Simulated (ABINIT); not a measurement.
BAs (F-43m), treated twice.

```cif
data_structure
_symmetry_space_group_name_H-M 'P 1'
_symmetry_Int_Tables_number 1
_cell_length_a 3.3778
_cell_length_b 3.3778
_cell_length_c 3.3778
_cell_angle_alpha 60.000
_cell_angle_beta 60.000
_cell_angle_gamma 60.000
_cell_volume 27.25
loop_
_atom_site_label
_atom_site_type_symbol
_atom_site_fract_x
_atom_site_fract_y
_atom_site_fract_z
_atom_site_occupancy
B1 B 0.00000 0.00000 0.00000 1
As2 As 0.25000 0.25000 0.25000 1
```

The cell and positions come from the Crystallography Open Database and are kept as given unless a step says otherwise.

The first (ABINIT, G0W0 on PBE, norm-conserving files, 4×4×4 mesh, 74 bands, screening to 163.3 eV, Godby-Needs plasmon pole) moved the gap on the mesh from 1.45 eV to 1.91 eV.

**Question.** What gap does the second give (ABINIT, self-consistent COHSEX on PBE, norm-conserving files, 4×4×4 mesh, 74 bands, screening to 163.3 eV, static, carried to self-consistency)?

2.77 eV, that is +0.86 eV from the first. The static self-energy lacks the factor Z, and iterating it weakens the screening, so it overshoots.

A denser mesh or path gives a starting gap of 1.21 eV: the GW mesh misses a band edge, so its gaps are not the fundamental one.

The 4×4×4 mesh is coarse for this cell, which bears on the long-range parts of exchange and screening.

Wall times in the study that this comes from, which may hold more runs than are used here (ABINIT, PBE, BAs, 2 atoms, cutoff 44 Ha), all on 4 MPI ranks of Arm Neoverse V1, shared host:

| run | k-mesh | bands | screening cutoff | frequencies | runs | wall time |
| --- | --- | --- | --- | --- | --- | --- |
| SCF | 8×8×8 | – | – | – | 1 | 16 s |
| states at fixed density | 4×4×4 | 82 | – | – | 1 | 29 s |
| screening | 4×4×4 | 74 | 6 Ha | plasmon pole | 1 | 12 s |
| G0W0 self-energy | 4×4×4 | 74 | 6 Ha | plasmon pole | 1 | 4.8 s |
| self-consistent COHSEX self-energy, one cycle | 4×4×4 | 74 | 6 Ha | – | 6 | 35 to 36 s each |
| screening, one cycle | 4×4×4 | 74 | 6 Ha | – | 10 | 3.7 to 10 s each |

Each time is that of one step. Some steps read the files of earlier runs, which need not all be listed here.

[Paths, hosts, dates, memory and timing lines, banners, echoed tables and standing remarks are left out of the program output.]

[Logs are printed without paths, hosts, clocks, repeated set-up lines and the standing remarks that a program may print on its own settings, such as how far it seeks lower states.]

[Runs of the session that timed out or met a known fault of the program may be left out.]

[Hosts, paths, dates, database ids (printed as entryN), source tags and the programs' standing remarks are cut or masked in the printed files.]

[G0W0 gaps are taken among the corrected bands and points alone; a level outside them can change the order at an edge.]

[Where the unnamed code stands beside ABINIT at settings called matched, ABINIT's density can come from a denser mesh and the files from another edition; pairs whose starting gaps differed by over 0.03 eV were left out, so agreement reads better than it is.]
